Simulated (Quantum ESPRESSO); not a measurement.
# CeTe: parallel and opposed starts

Does CeTe prefer parallel or opposed moments?

Calculated with Quantum ESPRESSO 7.5; PBE; plane waves with SSSP 1.3 efficiency PBE potentials, no spin-orbit coupling.

## Step 1: The starting structure

It takes space group Fm-3m (No. 225, cubic). The conventional cell has a = 6.346 Å, b = 6.346 Å, c = 6.346 Å, α = 90.00°, β = 90.00°, γ = 90.00°. Nearest to Ce lie 6 Te at 3.17 Å. Nearest to Te lie 6 Ce at 3.17 Å. Farther neighbours and most contacts between anions are not listed.

The cell comes from the Crystallography Open Database.

## Step 2: Run 1 (ferro +)

The signs are those of the starting moments on the seeded atoms, the atoms that are given a moment.

File pw.in:

```
&CONTROL
  calculation = 'scf'
  prefix = 'pwscf'
  outdir = './tmp'
  pseudo_dir = './pseudo'
  disk_io = 'nowf'
  tprnfor = .true.
  tstress = .true.
/
&SYSTEM
  ibrav = 0
  celldm(1) = 8
  nat = 2
  ntyp = 2
  ecutwfc = 50
  ecutrho = 400
  nbnd = 16
  occupations = 'smearing'
  smearing = 'fd'
  degauss = 0.00367493
  nspin = 2
  starting_magnetization(1) = 0.0833
  starting_magnetization(2) = 0
/
&ELECTRONS
  conv_thr = 4d-09
  electron_maxstep = 150
  mixing_beta = 0.3
/
ATOMIC_SPECIES
Ce    140.1160 Ce.paw.z_12.atompaw.wentzcovitch.v1.2.upf
Te    127.6000 Te_pbe_v1.uspp.F.UPF
CELL_PARAMETERS alat
   0.0000000000000    0.7495126241797    0.7495126241797
   0.7495126241797    0.0000000000000    0.7495126241797
   0.7495126241797    0.7495126241797    0.0000000000000
ATOMIC_POSITIONS crystal
Ce      0.0000000000    0.0000000000    0.0000000000
Te      0.5000000000    0.5000000000    0.5000000000
K_POINTS automatic
6 6 6 0 0 0
```

On the command line:

```
OMP_NUM_THREADS=1 mpirun -n 2 pw.x -nk 2 -in pw.in > pw.out
```

The log of the run:

```text
Program PWSCF v.7.5 starts

     file Ce.paw.z_12.atompaw.wentzcovitch.v1.2.upf: wavefunction(s)  6S 0P 5D 0D 4F 0F renormalized
     Message from routine setup:
     using ibrav=0 with symmetry is DISCOURAGED, use correct ibrav instead

     K-points division:     npool     =       2
     Subspace diagonalization in iterative solution of the eigenvalue problem:

     G-vector sticks info
     --------------------
     sticks:   dense  smooth     PW     G-vecs:    dense   smooth      PW
     Sum        1969    1003    301                58119    20539    3383

     Using Slab Decomposition

     bravais-lattice index     =            0
     lattice parameter (alat)  =       8.0000  a.u.
     unit-cell volume          =     431.1584 (a.u.)^3
     number of atoms/cell      =            2
     number of atomic types    =            2
     number of electrons       =        18.00
     number of Kohn-Sham states=           16
     kinetic-energy cutoff     =      50.0000  Ry
     charge density cutoff     =     400.0000  Ry
     scf convergence threshold =      4.0E-09
     mixing beta               =       0.3000
     number of iterations used =            8  plain     mixing
     Exchange-correlation= SLA  PW   PBE  PBE
                           (   1   4   3   4   0   0   0)

     celldm(1)=   8.000000  celldm(2)=   0.000000  celldm(3)=   0.000000
     celldm(4)=   0.000000  celldm(5)=   0.000000  celldm(6)=   0.000000

     crystal axes: (cart. coord. in units of alat)
               a(1) = (   0.000000   0.749513   0.749513 )
               a(2) = (   0.749513   0.000000   0.749513 )
               a(3) = (   0.749513   0.749513   0.000000 )

     reciprocal axes: (cart. coord. in units 2 pi/alat)
               b(1) = ( -0.667100  0.667100  0.667100 )
               b(2) = (  0.667100 -0.667100  0.667100 )
               b(3) = (  0.667100  0.667100 -0.667100 )

     PseudoPot. # 1 for Ce read from file:
     Ce.paw.z_12.atompaw.wentzcovitch.v1.2.upf
     Pseudo is Projector augmented-wave + core cor, Zval = 12.0
     Generated using ATOMPAW code
     Shape of augmentation charge: BESSEL
     Using radial grid of 1102 points,  8 beta functions with:
                l(1) =   0
                l(2) =   0
                l(3) =   1
                l(4) =   1
                l(5) =   2
                l(6) =   2
                l(7) =   3
                l(8) =   3
     Q(r) pseudized with 0 coefficients

     PseudoPot. # 2 for Te read from file:
     Te_pbe_v1.uspp.F.UPF
     Pseudo is Ultrasoft + core correction, Zval =  6.0
     Generated by new atomic code, or converted to UPF format
     Using radial grid of  891 points,  5 beta functions with:
                l(1) =   0
                l(2) =   0
                l(3) =   1
                l(4) =   1
                l(5) =   2
     Q(r) pseudized with  6 coefficients,  rinner =    1.800   1.800   1.800
                                                       1.800   1.800

     atomic species   valence    mass     pseudopotential
     Ce               12.00   140.11600     Ce( 1.00)
     Te                6.00   127.60000     Te( 1.00)

     Starting magnetic structure
     atomic species   magnetization
     Ce              0.083
     Te              0.000

     48 Sym. Ops., with inversion, found

   Cartesian axes

     site n.     atom                  positions (alat units)
         1        Ce     tau(   1) = (   0.0000000   0.0000000   0.0000000  )
         2        Te     tau(   2) = (   0.7495126   0.7495126   0.7495126  )

     number of k points=    16  Fermi-Dirac smearing, width (Ry)=  0.0037
                       cart. coord. in units 2pi/alat
        k(    1) = (   0.0000000   0.0000000   0.0000000), wk =   0.0046296
        k(    2) = (   0.1111834   0.1111834  -0.1111834), wk =   0.0370370
        k(    3) = (   0.2223667   0.2223667  -0.2223667), wk =   0.0370370
        k(    4) = (  -0.3335501  -0.3335501   0.3335501), wk =   0.0185185
        k(    5) = (   0.2223667  -0.0000000   0.0000000), wk =   0.0277778
        [... 11 further k-points ...]

     Dense  grid:    58119 G-vectors     FFT dimensions: (  54,  54,  54)

     Smooth grid:    20539 G-vectors     FFT dimensions: (  40,  40,  40)

     Generating pointlists ...
     new r_m :   0.3092 (alat units)  2.4734 (a.u.) for type    1
     new r_m :   0.3092 (alat units)  2.4734 (a.u.) for type    2

     Initial potential from superposition of free atoms

     starting charge      17.9928, renormalised to      18.0000
     Starting wfcs are   36 randomized atomic wfcs
     Checking if some PAW data can be deallocated...

     Self-consistent Calculation

     iteration #  1     ecut=    50.00 Ry     beta= 0.30
     Davidson diagonalization with overlap
     ethr =  1.00E-02,  avg # of iterations =  1.9

     total energy              =    -508.58324242 Ry
     estimated scf accuracy    <       0.37664204 Ry

     total magnetization       =     1.90 Bohr mag/cell
     absolute magnetization    =     1.96 Bohr mag/cell

     iteration #  2     ecut=    50.00 Ry     beta= 0.30
     Davidson diagonalization with overlap
     ethr =  2.09E-03,  avg # of iterations =  5.2

     total energy              =    -508.71376416 Ry
     estimated scf accuracy    <       0.69901930 Ry

     total magnetization       =     0.42 Bohr mag/cell
     absolute magnetization    =     0.42 Bohr mag/cell

     iteration #  3     ecut=    50.00 Ry     beta= 0.30
     Davidson diagonalization with overlap
     ethr =  2.09E-03,  avg # of iterations =  1.9

     total energy              =    -508.70599337 Ry
     estimated scf accuracy    <       0.09742764 Ry

     total magnetization       =     0.84 Bohr mag/cell
     absolute magnetization    =     0.85 Bohr mag/cell

     [... further iterations left out ...]

     iteration # 29     ecut=    50.00 Ry     beta= 0.30
     Davidson diagonalization with overlap
     ethr =  3.12E-09,  avg # of iterations =  1.9

     negative rho (up, down):  0.000E+00 1.439E-03

     total energy              =    -508.74404499 Ry
     estimated scf accuracy    <       0.00000009 Ry

     total magnetization       =     1.12 Bohr mag/cell
     absolute magnetization    =     1.16 Bohr mag/cell

     iteration # 30     ecut=    50.00 Ry     beta= 0.30
     Davidson diagonalization with overlap
     ethr =  5.04E-10,  avg # of iterations =  6.2

     negative rho (up, down):  0.000E+00 1.441E-03

     total energy              =    -508.74404497 Ry
     estimated scf accuracy    <       0.00000002 Ry

     total magnetization       =     1.12 Bohr mag/cell
     absolute magnetization    =     1.16 Bohr mag/cell

     iteration # 31     ecut=    50.00 Ry     beta= 0.30
     Davidson diagonalization with overlap
     ethr =  8.83E-11,  avg # of iterations =  6.7

     negative rho (up, down):  0.000E+00 1.445E-03

     total energy              =    -508.74404520 Ry
     estimated scf accuracy    <       0.00000018 Ry

     total magnetization       =     1.12 Bohr mag/cell
     absolute magnetization    =     1.16 Bohr mag/cell

     iteration # 32     ecut=    50.00 Ry     beta= 0.30
     Davidson diagonalization with overlap
     ethr =  8.83E-11,  avg # of iterations =  5.8

     negative rho (up, down):  0.000E+00 1.445E-03

     Magnetic moment per site  (integrated on atomic sphere of radius R)
     atom   1 (R=0.309)  charge=  9.5008  magn=  0.9816
     atom   2 (R=0.309)  charge=  4.5030  magn= -0.0186

     End of self-consistent calculation

     [... lines left out ...]
     the Fermi energy is    10.5244 ev

!    total energy              =    -508.74404562 Ry
     estimated scf accuracy    <          1.9E-09 Ry
     smearing contrib. (-TS)   =      -0.00526911 Ry
     internal energy E=F+TS    =    -508.73877651 Ry

     The total energy is F=E-TS. E is the sum of the following terms:
     one-electron contribution =      -7.50864136 Ry
     hartree contribution      =      13.94500910 Ry
     xc contribution           =     -28.35697714 Ry
     ewald contribution        =     -81.90294909 Ry
     one-center paw contrib.   =    -404.91521802 Ry

     total magnetization       =     1.12 Bohr mag/cell
     absolute magnetization    =     1.16 Bohr mag/cell

     convergence has been achieved in  32 iterations

     negative rho (up, down):  0.000E+00 1.445E-03

     Forces acting on atoms (cartesian axes, Ry/au):

     atom    1 type  1   force =     0.00000000    0.00000000   -0.00000000
     atom    2 type  2   force =     0.00000000    0.00000000    0.00000000

     Total force =     0.000000     Total SCF correction =     0.000000

     Computing stress (Cartesian axis) and pressure

     negative rho (up, down):  0.000E+00 1.445E-03
          total   stress  (Ry/bohr**3)                   (kbar)     P=        4.48
   0.00003049   0.00000000   0.00000000            4.48        0.00        0.00
   0.00000000   0.00003049   0.00000000            0.00        4.48        0.00
   0.00000000   0.00000000   0.00003049            0.00        0.00        4.48

=------------------------------------------------------------------------------=
   JOB DONE.
=------------------------------------------------------------------------------=
```

Elapsed: 1.8 min, on 2 MPI ranks of AMD EPYC 7R43, shared host; peak memory 0.72 GiB; 3.6 min of CPU time.

Spin moment in the atom's sphere by atom:

```
atom  spin moment in the atom's sphere (μB)
 Ce1                                  0.982
 Te2                                 -0.019
```

This step gave:

```yaml
smearing_term_ts: 0.07169 eV
pressure: 0.4485 GPa
magnetization: 1.122 μB
absolute_magnetization: 1.165 μB
final_state: ferromagnetic
```

## Step 3: Start 2: antiferro q=(0,1/2,1/2) +−

This order needs a doubled cell of 4 atoms. The wavevector q is in fractions of the reciprocal vectors of the crystal's primitive cell, as the cells of these inputs are built from it; moments change sign between cells as cos(2π q·R).

File pw.in:

```
&CONTROL
  calculation = 'scf'
  prefix = 'pwscf'
  outdir = './tmp'
  pseudo_dir = './pseudo'
  disk_io = 'nowf'
  tprnfor = .true.
  tstress = .true.
/
&SYSTEM
  ibrav = 0
  celldm(1) = 8
  nat = 4
  ntyp = 3
  ecutwfc = 50
  ecutrho = 400
  nbnd = 26
  occupations = 'smearing'
  smearing = 'fd'
  degauss = 0.00367493
  nspin = 2
  starting_magnetization(1) = 0.0833
  starting_magnetization(2) = -0.0833
  starting_magnetization(3) = 0
/
&ELECTRONS
  conv_thr = 8d-09
  electron_maxstep = 150
  mixing_beta = 0.3
/
ATOMIC_SPECIES
Ce1   140.1160 Ce.paw.z_12.atompaw.wentzcovitch.v1.2.upf
Ce2   140.1160 Ce.paw.z_12.atompaw.wentzcovitch.v1.2.upf
Te    127.6000 Te_pbe_v1.uspp.F.UPF
CELL_PARAMETERS alat
   0.0000000000000    0.7495126241797    0.7495126241797
   1.4990252483594    0.0000000000000    1.4990252483594
   1.4990252483594    0.7495126241797    0.7495126241797
ATOMIC_POSITIONS crystal
Ce1     0.0000000000    0.0000000000    0.0000000000
Ce2     0.0000000000    0.5000000000    0.0000000000
Te      0.5000000000    0.0000000000    0.5000000000
Te      0.5000000000    0.5000000000    0.5000000000
K_POINTS automatic
6 3 6 0 0 0
```

The log of the run:

```text
     [... lines left out ...]
Program PWSCF v.7.5 starts
     [... lines left out ...]
     number of atoms/cell      =            4
     [... lines left out ...]
     number of electrons       =        36.00
     number of Kohn-Sham states=           26
     kinetic-energy cutoff     =      50.0000  Ry
     charge density cutoff     =     400.0000  Ry
     scf convergence threshold =      8.0E-09
     [... lines left out ...]
     16 Sym. Ops., with inversion, found
     [... lines left out ...]
     number of k points=    20  Fermi-Dirac smearing, width (Ry)=  0.0037
     [... lines left out ...]
     iteration #141     ecut=    50.00 Ry     beta= 0.30
     [... lines left out ...]
[key lines of the parts left out:]
total energy              =   -1017.48607803 Ry
total magnetization       =    -0.05 Bohr mag/cell
```

Elapsed: 32 min, on 2 MPI ranks; peak memory 1.4 GiB.

Residual by cycle:

cycle, log10 residual and a bar from the least value:
```
        1        2.0 ##############################
       14        0.0 ####################
       26        0.7 #######################
       39        1.6 ############################
       52        0.3 #####################
       64       -3.1 ###
       77       -3.7 
       89       -1.6 ###########
      102       -2.1 ########
      115       -2.1 ########
      127       -2.6 ######
      140       -1.7 ##########
```

The run was cut off at its time limit.

After 140 cycles the residual stands at 0.019.

## Step 4: Start 3: antiferro q=(0,0,1/2) +−

The cell is doubled to 4 atoms to hold this order.

Changes to pw.in since step 3:

```diff
@@ -36,10 +36,10 @@
    0.0000000000000    0.7495126241797    0.7495126241797
-   1.4990252483594    0.0000000000000    1.4990252483594
-   1.4990252483594    0.7495126241797    0.7495126241797
+   0.7495126241797    0.0000000000000    0.7495126241797
+   1.4990252483594    1.4990252483594    0.0000000000000
 ATOMIC_POSITIONS crystal
 Ce1     0.0000000000    0.0000000000    0.0000000000
-Ce2     0.0000000000    0.5000000000    0.0000000000
-Te      0.5000000000    0.0000000000    0.5000000000
-Te      0.5000000000    0.5000000000    0.5000000000
+Ce2     0.0000000000    0.0000000000    0.5000000000
+Te      0.5000000000    0.5000000000    0.2500000000
+Te      0.5000000000    0.5000000000    0.7500000000
 K_POINTS automatic
-6 3 6 0 0 0
+6 6 3 0 0 0
```

The log of the run:

```text
     [... lines left out ...]
Program PWSCF v.7.5 starts
     [... lines left out ...]
     number of atoms/cell      =            4
     [... lines left out ...]
     number of electrons       =        36.00
     number of Kohn-Sham states=           26
     kinetic-energy cutoff     =      50.0000  Ry
     charge density cutoff     =     400.0000  Ry
     scf convergence threshold =      8.0E-09
     [... lines left out ...]
     12 Sym. Ops., with inversion, found
     [... lines left out ...]
     number of k points=    16  Fermi-Dirac smearing, width (Ry)=  0.0037
     [... lines left out ...]
     iteration #126     ecut=    50.00 Ry     beta= 0.30
     [... lines left out ...]
[key lines of the parts left out:]
total energy              =   -1017.48641037 Ry
total magnetization       =    -0.04 Bohr mag/cell
```

Wall time 21 min (2 MPI ranks); peak memory 1.4 GiB.

Residual by cycle:

cycle, log10 residual and a bar from the least value:
```
        1        1.1 ##############################
       12        0.8 ############################
       24        0.8 ############################
       35        0.6 ##########################
       46       -2.5 ######
       57       -2.9 ###
       69       -2.7 ####
       80       -2.8 ####
       91       -3.4 
      102       -2.7 #####
      114       -3.4 
      125       -1.8 ###########
```

The run was cut off at its time limit.

After 125 cycles the residual stands at 0.016.

## Step 5: Results

```json
{
 "state of the parallel start": "ferromagnetic (from ferro +)",
 "largest site moment": "0.982 μB"
}
```

**Reading.** No opposed start converged, so the orders are not ranked. Open 4f shells have many stationary orbital fillings, so the state need not be the lowest, and spin-only moments miss the orbital part. Without a U the 4f states are treated as itinerant, which they seldom are.

[Logs and program files are shortened in this print: banners, set-up blocks, solver, clock and traceback lines can be left out without a mark of their own.]

[Logs are printed without paths, hosts, clocks, repeated set-up lines and the standing remarks that a program may print on its own settings, such as how far it seeks lower states.]

[Hosts, paths, dates, database ids (printed as entryN), source tags and the programs' standing remarks are cut or masked in the printed files.]

[Where a cell is said to come from a database of computed structures, the database is the Materials Project.]
